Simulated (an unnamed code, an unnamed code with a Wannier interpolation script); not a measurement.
# TiO2 (Anatase): what limits a Wannier interpolation of GW

Aim: vary the Wannier model and the GW settings for TiO2 (Anatase) and see what the interpolated bands lose.

Calculated with the unnamed code; maximally localised Wannier functions, PBE, plane waves, PAW.

## Step 1: Set-up

It takes space group I4_1/amd (No. 141, tetragonal). The conventional cell has a = 3.784 Å, b = 3.784 Å, c = 9.515 Å, α = 90.00°, β = 90.00°, γ = 90.00°. Ti has 6 O at 1.93 to 1.98 Å nearest. Nearest to O lie 3 Ti at 1.93 to 1.98 Å. Farther neighbours and most contacts between anions are not listed.

The cell and positions come from the Crystallography Open Database and are kept as given unless a step says otherwise. The default PAW set here is soft_2. Its files were made with PBE.

## Step 2: Wannier model on 6×6×6

Localised functions give a small Hamiltonian that interpolates between mesh points at no cost.

Input file input.yaml:

```yaml
crystal:
  lattice:
    - [-1.8921, 1.8921, 4.7573]
    - [1.8921, -1.8921, 4.7573]
    - [1.8921, 1.8921, -4.7573]
  atoms:
    - { symbol: Ti, position: [0.0, 0.0, 0.0] }
    - { symbol: Ti, position: [0.75, 0.25, 0.5] }
    - { symbol: O, position: [0.2081, 0.2081, 0.0] }
    - { symbol: O, position: [0.9581, 0.4581, 0.5] }
    - { symbol: O, position: [0.5419, 0.0419, 0.5] }
    - { symbol: O, position: [0.7919, 0.7919, 0.0] }
kpoints:
  mp_grid: { grid: [6, 6, 6] }
hamiltonian:
  xc: pbe
scf:
  occupations: { method: fixed }
  n_extra_bands: 36
output:
  wannier:
    kmesh: [6, 6, 6]
    projections: [{ species: O, l: p, shell: 2 }, { species: Ti, l: d, shell: 3 }]
    minimise: true
    write_hr: true
    seedname: w
    conv_tol: 1.0e-07
    max_iter: 4000
    disentanglement:
      window: [2.46, 15.89]
      frozen_window: [2.46, 12.46]
      conv_tol: 1.0e-08
```

Run with:

```
$ dft run input.yaml --threads 3 --pin off --max-ram 64512MiB --backend cuda --events-out ev --progress --plain --runs-dir out --devices 1 --max-vram 24GiB  # rebuilt from the run's record
```

Numbers of over 12 decimals in the logs are rounded to 6 here.

Output:

```text
basis.fft_grid_basis auto: the FFT boxes are laid along the combinations [[1, 0, 1], [0, 1, 1], [0, 0, 1]] of the cell's own vectors, 3.784, 3.784 and 5.458 Å long. The dense box has 27×27×40 points. Along the cell's own vectors, as sized, it would have 40×40×40, 2.19 times as many. Of the 16 symmetry operations that the crystal satisfies within crystal.symmetry.tolerance (time reversal apart; of a slab, those that k [...]
scf.n_extra_bands = 36 over 24 filled bands (N_el = 48.0): the run solves 60 bands
GPUs: using 1 of 1 available (devices: 1).
Engine: dft, x86_64-unknown-linux-gnu
Pseudopotentials: kind: paw
Pseudopotential: Ti, paw, valence charge 12, recommended cutoff 420 eV (normal), Ti.paw
Pseudopotential: O, paw, valence charge 6, recommended cutoff 420 eV (normal), O.paw
Functional definition: PBE
  parameter kappa = 0.804
  parameter beta = 0.066725
  exchange = pbe_x(kappa = kappa, mu = beta*pi^2/3)
  correlation = pbe_c(beta = beta)
device memory: the entry about to start is reckoned to put 1.6 GiB on a device that reports 54.1 GiB free (of which the cap on the GPU budget leaves the run 24.0 GiB)
GPU FFT provider: cuFFT
GPU libraries: cuBLAS 13.8.2, cuFFT 12.4.0, cuSOLVER 12.3.4
Crystal: 6 atoms, lattice volume = 68.125 Å³
Basis set: ecut = 420 eV, 1315 PW (Γ), FFT grids on a1+a3, a2+a3, a3
Bands: 60, of which v1, the nominal top of the filled ones, is band 24 counted from 1 (23 counted from 0)
Symmetry: 16 space group operations
Space group: I41/amd (ITA 141), of the structure as read, at distance tolerance 4.1e-5 Å
k-points: 30 of 216
Non-local potential: Ti, projectors of the file, l = 0: 3, l = 1: 2, l = 2: 3, l = 3: 1
Non-local potential: O, projectors of the file, l = 0: 2, l = 1: 2, l = 2: 1
PAW form: soft (Blöchl's): semilocal exchange-correlation on the pseudo side does not see the compensation charge
PAW one-centre angular grid: Ti, 590 points (default); XC on 64 Gauss nodes
PAW one-centre angular grid: O, 110 points (default); XC on 64 Gauss nodes
Initial density: superposition of atomic densities (neutral atoms: chi_scale 0, normalization atom), corrected by the library's trained network
Initial wavefunctions: pseudopotential atomic-orbital guess
GPU buffer pool allocated for 29160 grid points (all kernels)
GPU transforms: local potential and band sums: pruned to the plane-wave sphere, on 25×25×40
Functional: x = pbe(κ = 0.804, μ = 0.219515), c = pbe(β = 0.066725)
SCF iter   1: F=—  HF=-7277.469414 eV  |F-HF|=—  |Δ(HF+E_count)|=         —  Δρ=3.43e-3  dr2=3.13e-3  ethr=1.77e-3  ⟨swp⟩=4.0  Hψ=6293  notcnv=0  defer=943
preconditioner: auto → none  [insulator: Δε(μ)=2.183 eV  Ē_g=23.422 eV  n_scr=14 (ndim 8)  ℏωp=25.4 eV  f_vac=0.102  ε∞_Penn≈2.2]
SCF iter   2: F=—  HF=-7277.471059 eV  |F-HF|=—  |Δ(HF+E_count)|=   1.64e-3  Δρ=2.62e-3  dr2=3.49e-3  ethr=6.53e-6  ⟨swp⟩=2.9  Hψ=2750  notcnv=0  defer=1020
SCF iter   3: F=—  HF=-7277.471136 eV  |F-HF|=—  |Δ(HF+E_count)|=   7.71e-5  Δρ=1.47e-3  dr2=1.00e-3  ethr=6.53e-6  ⟨swp⟩=2.0  Hψ=1420  notcnv=0  defer=1020
SCF iter   4: F=—  HF=-7277.471333 eV  |F-HF|=—  |Δ(HF+E_count)|=   1.97e-4  Δρ=6.18e-4  dr2=1.66e-4  ethr=2.09e-6  ⟨swp⟩=2.0  Hψ=1278  notcnv=0  defer=1020
SCF iter   5: F=—  HF=-7277.471451 eV  |F-HF|=—  |Δ(HF+E_count)|=   1.18e-4  Δρ=1.40e-4  dr2=8.76e-6  ethr=3.46e-7  ⟨swp⟩=2.2  Hψ=1147  notcnv=0  defer=900
SCF iter   6: F=—  HF=-7277.471148 eV  |F-HF|=—  |Δ(HF+E_count)|=   3.03e-4  Δρ=1.33e-5  dr2=4.71e-8  ethr=2.08e-10  ⟨swp⟩=12.8  Hψ=12638  notcnv=0
SCF iter   7: F=-7277.471148 eV  HF=-7277.471148 eV  |F-HF|=8.79e-10  |Δ(HF+E_count)|=   6.89e-8  Δρ=1.20e-6  dr2=2.95e-10  ethr=9.81e-11  ⟨swp⟩=2.0  Hψ=5399  notcnv=0
SCF 1 converged in 7 iterations: F = -7277.471148 eV  dr2 = 2.95e-10
[...]
device memory: the entry about to start is reckoned to put 1.7 GiB (of the 1.8 GiB reckoned in all, the device holds 0.1 GiB already) on a device that reports 54.1 GiB free (of which the cap on the GPU budget leaves the run 23.9 GiB)
NSCF: frozen V_eff on 30 k-points, pencils in batches of 32, up to order 240
[...]
device memory: the entry about to start is reckoned to put 1.5 GiB on a device that reports 52.3 GiB free (of which the cap on the GPU budget leaves the run 24.0 GiB)
NSCF: frozen V_eff on 34 k-points
the Wannier pass solved 34 of the 216 points of its mesh, and has the states at the others by symmetry: states obtained by the crystal's operations at points that were solved too leave a residual of 1.84e-13 eV (read by the count's bands and the next), within 8.33e-6 eV
SCF converged after 7 iterations
Free energy (F): -7277.471148 eV
Harris-Foulkes:  -7277.471148 eV  (|F-HF|=8.79e-10)
Internal energy: -7277.471148 eV  (E = F + TS)
E sigma→0 (E₀):  -7277.471148 eV
Fermi energy:    7.290137 eV
--- Per-component energies (eV) ---
  E_band       = -455.209413
  E_kinetic    = 1248.477635
  E_local      = -3570.334659  (includes V_loc(G=0)·N_el)
  E_nonlocal   = 196.560566
  E_hartree    = 1385.285347
  E_xc         = -492.964952
  E_vxc        = -624.308943  (∫ρ·V_xc dr)
  E_paw        = -2722.309591  (= ΣΔE_a)
  E_vpaw       = -476.184792  (= ΣTr[D̂ρ^β])
  E_aug_tail   = 0.010058  (compensation charges beyond the density's cutoff)
  E_ewald      = -3322.195552
  E_smearing   = -0.000000  (= −TS)
  E_closure    = -0.000000  (closes the sum)
  Σ components = -7277.471148   (vs F -7277.471148, Δ=0.00e0)
--- Band table (eV; the first three rows and the last of 30) ---
  k-point 0: bands = [... 20 lower, 6.5767, 6.5767, 6.8602, 6.8602, 9.4570, 10.1978, 11.3380, 11.3380, ... 32 higher]
  k-point 1: bands = [... 20 lower, 5.9961, 6.1682, 6.6813, 7.0711, 10.2979, 10.3997, 10.5941, 11.0349, ... 32 higher]
  k-point 2: bands = [... 20 lower, 5.2662, 6.3837, 6.7441, 7.2230, 10.4094, 10.6689, 10.8330, 11.1644, ... 32 higher]
  k-point 29: bands = [... 20 lower, 6.0736, 6.0736, 7.2096, 7.2096, 9.8144, 9.8144, 11.1182, 11.1182, ... 32 higher]
Wannier search: line search 1 of at most 4000: gauge-dependent spread (as the search counts it) 0.3206249 Å², largest recent change 4.0e-1 Å² and fall left 4.8e-5 Å² against conv_tol 1.0e-7 Å², 0 stops escaped
```

The job ended after 12 s (1 × NVIDIA H100 80GB HBM3 (shared by 3 runs) with 3 threads of AMD EPYC 7R13 (Zen 3), shared host; peak memory 1.1 GiB; 14 s of CPU time).

In the SCF lines HF is the Harris–Foulkes energy and dr2 the Hartree energy of the density residual, in eV; the loop may stop once dr2 is under the threshold and the program's other checks hold. Hψ counts applications of the Hamiltonian.

This step gave:

- gauge-invariant spread: 15.57 Å²
- diagonal spread: 0.003270 Å²
- off-diagonal spread: 0.3130 Å²
- total spread: 15.89 Å²
- least projectability: 0.5579
- localisation steps: 33
- disentanglement steps: 31
- r.m.s. interpolation error: 1.87e-4 eV
- r.m.s. error near the gap: 2.03e-4 eV

Near the gap the model misses directly solved bands by 0.2 meV r.m.s. and by 2 meV at most in the window tested. This tests the starting bands, not the corrections carried with them.

## Step 3: A faulty Wannier input

Changes to input.yaml since step 2:

```diff
@@ -29,4 +29,4 @@
     disentanglement:
-      window: [2.46, 15.89]
-      frozen_window: [2.46, 12.46]
+      window: [-4.88, 8.55]
+      frozen_window: [-4.88, 5.12]
       conv_tol: 1.0e-08
```

Output:

```text
basis.fft_grid_basis auto: the FFT boxes are laid along the combinations [[1, 0, 1], [0, 1, 1], [0, 0, 1]] of the cell's own vectors, 3.784, 3.784 and 5.458 Å long. The dense box has 27×27×40 points. Along the cell's own vectors, as sized, it would have 40×40×40, 2.19 times as many. Of the 16 symmetry operations that the crystal satisfies within crystal.symmetry.tolerance (time reversal apart; of a slab, those that k [...]
scf.n_extra_bands = 36 over 24 filled bands (N_el = 48.0): the run solves 60 bands
GPUs: using 1 of 1 available (devices: 1).
Engine: dft, x86_64-unknown-linux-gnu
Pseudopotentials: kind: paw
Pseudopotential: Ti, paw, valence charge 12, recommended cutoff 420 eV (normal), Ti.paw
Pseudopotential: O, paw, valence charge 6, recommended cutoff 420 eV (normal), O.paw
Functional definition: PBE
  parameter kappa = 0.804
  parameter beta = 0.066725
  exchange = pbe_x(kappa = kappa, mu = beta*pi^2/3)
  correlation = pbe_c(beta = beta)
device memory: the entry about to start is reckoned to put 1.6 GiB on a device that reports 61.6 GiB free (of which the cap on the GPU budget leaves the run 24.0 GiB)
GPU FFT provider: cuFFT
GPU libraries: cuBLAS 13.8.2, cuFFT 12.4.0, cuSOLVER 12.3.4
Crystal: 6 atoms, lattice volume = 68.125 Å³
Basis set: ecut = 420 eV, 1315 PW (Γ), FFT grids on a1+a3, a2+a3, a3
Bands: 60, of which v1, the nominal top of the filled ones, is band 24 counted from 1 (23 counted from 0)
Symmetry: 16 space group operations
Space group: I41/amd (ITA 141), of the structure as read, at distance tolerance 4.1e-5 Å
k-points: 30 of 216
[...]
NSCF: frozen V_eff on 30 k-points, pencils in batches of 32, up to order 240
[...]
device memory: the entry about to start is reckoned to put 1.5 GiB on a device that reports 61.9 GiB free (of which the cap on the GPU budget leaves the run 24.0 GiB)
NSCF: frozen V_eff on 34 k-points
the Wannier pass solved 34 of the 216 points of its mesh, and has the states at the others by symmetry: states obtained by the crystal's operations at points that were solved too leave a residual of 1.84e-13 eV (read by the count's bands and the next), within 8.33e-6 eV
SCF converged after 7 iterations
Free energy (F): -7277.471148 eV
Harris-Foulkes:  -7277.471148 eV  (|F-HF|=8.79e-10)
Internal energy: -7277.471148 eV  (E = F + TS)
E sigma→0 (E₀):  -7277.471148 eV
Fermi energy:    7.290137 eV
--- Per-component energies (eV) ---
  E_band       = -455.209413
  E_kinetic    = 1248.477635
  E_local      = -3570.334659  (includes V_loc(G=0)·N_el)
  E_nonlocal   = 196.560566
  E_hartree    = 1385.285347
  E_xc         = -492.964952
  E_vxc        = -624.308943  (∫ρ·V_xc dr)
  E_paw        = -2722.309591  (= ΣΔE_a)
  E_vpaw       = -476.184792  (= ΣTr[D̂ρ^β])
  E_aug_tail   = 0.010058  (compensation charges beyond the density's cutoff)
  E_ewald      = -3322.195552
  E_smearing   = -0.000000  (= −TS)
  E_closure    = -0.000000  (closes the sum)
  Σ components = -7277.471148   (vs F -7277.471148, Δ=0.00e0)
--- Band table (eV; the first three rows and the last of 30) ---
  k-point 0: bands = [... 20 lower, 6.5767, 6.5767, 6.8602, 6.8602, 9.4570, 10.1978, 11.3380, 11.3380, ... 32 higher]
  k-point 1: bands = [... 20 lower, 5.9961, 6.1682, 6.6813, 7.0711, 10.2979, 10.3997, 10.5941, 11.0349, ... 32 higher]
  k-point 2: bands = [... 20 lower, 5.2662, 6.3837, 6.7441, 7.2230, 10.4094, 10.6689, 10.8330, 11.1644, ... 32 higher]
  k-point 29: bands = [... 20 lower, 6.0736, 6.0736, 7.2096, 7.2096, 9.8144, 9.8144, 11.1182, 11.1182, ... 32 higher]
```

The job ended after 10 s (1 × NVIDIA H100 80GB HBM3 (shared by 3 runs) with 3 threads; peak memory 1 GiB).

The self-consistent loop converged; the step after it was not made. The program's words: output.wannier: at mesh point 0 (counted from 0) output.wannier.disentanglement.window holds 12 states for 22 functions, beside 0 of inner shells that are left out. Raise the window's top, and output.wannier.disentanglement.top_band where it is typed. No Wannier file is written

The fault put into this input: windows typed from the Fermi level.

## Step 4: G0W0: 6×6×6 mesh, 284 empty bands, screening to 150 eV

Now the one-shot GW correction: screening in the RPA, then the self-energy of the levels asked for.

This step: G0W0 on PBE, plane waves, PAW.

input.yaml, the sections that differ from step 3:

```yaml
scf:
  occupations: { method: fixed }
gw:
  n_empty_bands: 284
  ecut_chi: 150.0
  qp_bands: [v12, c8]
  screening: { model: contour_deformation }
# crystal, kpoints, hamiltonian: as in step 3
# output: removed
```

Output:

```text
GPUs: using 1 of 1 available (devices: 1).
[...]
GPU FFT provider: cuFFT
GPU libraries: cuBLAS 13.8.2, cuFFT 12.4.0, cuSOLVER 12.3.4
Crystal: 6 atoms, lattice volume = 68.125 Å³
Basis set: ecut = 420 eV, 1315 PW (Γ)
Bands: 30, of which v1, the nominal top of the filled ones, is band 24 counted from 1 (23 counted from 0)
Symmetry: 16 space group operations
[...]
k-points: 30 of 216
[...]
0    20      6.5653   -26.0713     4.4008   -21.3412  0.7132     6.2338     6.2360  root
[...]
29    29     11.5990   -15.0564    -6.6700   -22.8206  0.6894    12.7312    12.6932  root
    29    30     11.5990   -15.0564    -6.6700   -22.8206  0.6894    12.7312    12.6932  root
    29    31     12.3030   -16.4589    -7.1126   -24.9897  0.7075    13.7797    13.7213  root
    29    32     12.3030   -16.4589    -7.1126   -24.9897  0.7075    13.7797    13.7213  root
[key lines of the parts left out:]
SCF converged after 6 iterations
Free energy (F): -7277.471112 eV
Fermi energy:    7.290149 eV
```

Run time: 92 s. Hardware: 1 × NVIDIA H100 80GB HBM3 (shared by 3 runs) with 3 threads; peak memory 1.7 GiB.

The G0W0 gap on the mesh is 3.621 eV.

## Step 5: G0W0: 3×3×3 mesh, 284 empty bands, screening to 150 eV

Changes to input.yaml since step 4:

```diff
@@ -13,3 +13,3 @@
 kpoints:
-  mp_grid: { grid: [6, 6, 6] }
+  mp_grid: { grid: [3, 3, 3] }
 hamiltonian:
```

Output:

```text
GPUs: using 1 of 1 available (devices: 1).
[...]
GPU FFT provider: cuFFT
GPU libraries: cuBLAS 13.8.2, cuFFT 12.4.0, cuSOLVER 12.3.4
Crystal: 6 atoms, lattice volume = 68.125 Å³
Basis set: ecut = 420 eV, 1315 PW (Γ)
Bands: 30, of which v1, the nominal top of the filled ones, is band 24 counted from 1 (23 counted from 0)
Symmetry: 16 space group operations
[...]
k-points: 6 of 27
[...]
1    15      3.1365   -23.4837     5.4916   -17.6705  0.5977     2.8072     2.8149  root ?
[...]
5    29     11.3043   -14.6385    -7.2739   -23.0923  0.6852    12.5310    12.4842  root
     5    30     11.8141   -15.2320    -7.0012   -23.3602  0.6777    12.9884    12.9411  root
     5    31     12.6458   -16.2572    -7.2259   -24.8548  0.6985    14.0768    14.0174  root
     5    32     13.3428   -16.1323    -6.8658   -24.2798  0.6968    14.6796    14.6246  root
[key lines of the parts left out:]
SCF converged after 6 iterations
Free energy (F): -7277.486354 eV
Fermi energy:    7.222367 eV
```

The job ended after 6.7 s (1 × NVIDIA H100 80GB HBM3 (shared by 3 runs) with 3 threads; peak memory 1.1 GiB; 8.3 s of CPU time).

The G0W0 gap on the mesh is 3.708 eV.

## Step 6: G0W0: 6×6×6 mesh, 132 empty bands, screening to 90 eV, plasmon pole

Changes to input.yaml since step 5:

```diff
@@ -13,3 +13,3 @@
 kpoints:
-  mp_grid: { grid: [3, 3, 3] }
+  mp_grid: { grid: [6, 6, 6] }
 hamiltonian:
@@ -19,5 +19,5 @@
 gw:
-  n_empty_bands: 284
-  ecut_chi: 150.0
+  n_empty_bands: 132
+  ecut_chi: 90
   qp_bands: [v12, c8]
-  screening: { model: contour_deformation }
+  screening: { model: godby_needs }
```

Output:

```text
GPUs: using 1 of 1 available (devices: 1).
[...]
GPU FFT provider: cuFFT
GPU libraries: cuBLAS 13.8.2, cuFFT 12.4.0, cuSOLVER 12.3.4
Crystal: 6 atoms, lattice volume = 68.125 Å³
Basis set: ecut = 420 eV, 1315 PW (Γ)
Bands: 30, of which v1, the nominal top of the filled ones, is band 24 counted from 1 (23 counted from 0)
Symmetry: 16 space group operations
[...]
k-points: 30 of 216
[...]
0    20      6.5653   -26.0713     4.6902   -21.3412  0.7706     6.5254     6.5254  root
[...]
29    29     11.5990   -15.0564    -6.1250   -22.8206  0.7667    13.2483    13.2382  root
    29    30     11.5990   -15.0564    -6.1250   -22.8206  0.7667    13.2483    13.2382  root
    29    31     12.3030   -16.4589    -6.5927   -24.9897  0.7742    14.2636    14.2412  root
    29    32     12.3030   -16.4589    -6.5927   -24.9897  0.7742    14.2636    14.2412  root
[key lines of the parts left out:]
SCF converged after 6 iterations
Free energy (F): -7277.471112 eV
Fermi energy:    7.290149 eV
```

The job ended after 3.4 min (1 × NVIDIA H100 80GB HBM3 (shared by 3 runs) with 3 threads; peak memory 1.9 GiB).

The G0W0 gap on the mesh is 3.646 eV.

## Step 7: Interpolated results

Times are wall times on 1 × NVIDIA H100 80GB HBM3 (shared by 3 runs) with 3 threads of AMD EPYC 7R13 (Zen 3), shared host, good to a factor of about two.

| GW mesh | empty bands | cutoff (eV) | frequency | gap on mesh (eV) | gap over zone (eV) | direct gap (eV) | valence width (eV) | GW time |
| --- | --- | --- | --- | --- | --- | --- | --- | --- |
| 6×6×6 | 284 | 150 | contour deformation | 3.621 | 3.571 | 3.936 | 4.806 | 92 s |
| 3×3×3 | 284 | 150 | contour deformation | 3.708 | 3.584 | 3.955 | 4.794 | 6.7 s |
| 6×6×6 | 132 | 90 | plasmon pole | 3.646 | 3.595 | 3.967 | 5.228 | 3.4 min |

## Step 8: Summary of results

* 6×6×6 mesh, 284 empty bands, screening to 150 eV: 3.57 eV
* 3×3×3 mesh, 284 empty bands, screening to 150 eV: 3.58 eV
* 6×6×6 mesh, 132 empty bands, screening to 90 eV, plasmon pole: 3.59 eV

**Reading.** The largest change, +0.02 eV in the gap over the zone, comes with 6×6×6 mesh, 132 empty bands, screening to 90 eV, plasmon pole. The first run is a reference, not a converged one, and where a row moves several settings no single cause can be named. Rows on another GW mesh add that mesh's corrections to the bands of the one model. With 3×3×3 mesh, 284 empty bands, screening to 150 eV the gap over the zone moves by +0.01 eV and that on the mesh by +0.09 eV. With 6×6×6 mesh, 132 empty bands, screening to 90 eV, plasmon pole the gap over the zone moves by +0.02 eV and that on the mesh by +0.03 eV. Gaps over the zone and on the mesh differ where an edge lies off the mesh, or where a GW run starts from another density: the starting gap over the zone is 2.119 eV, on the GW meshes it is 2.167 eV and 2.239 eV.

[Paths, hosts, dates, memory and timing lines, banners, echoed tables and standing remarks are left out of the program output.]

[Logs are printed without paths, hosts, clocks, repeated set-up lines and the standing remarks that a program may print on its own settings, such as how far it seeks lower states.]

[Runs of the session that timed out or met a known fault of the program may be left out.]

[Hosts, paths, dates, database ids (printed as entryN), source tags and the programs' standing remarks are cut or masked in the printed files.]
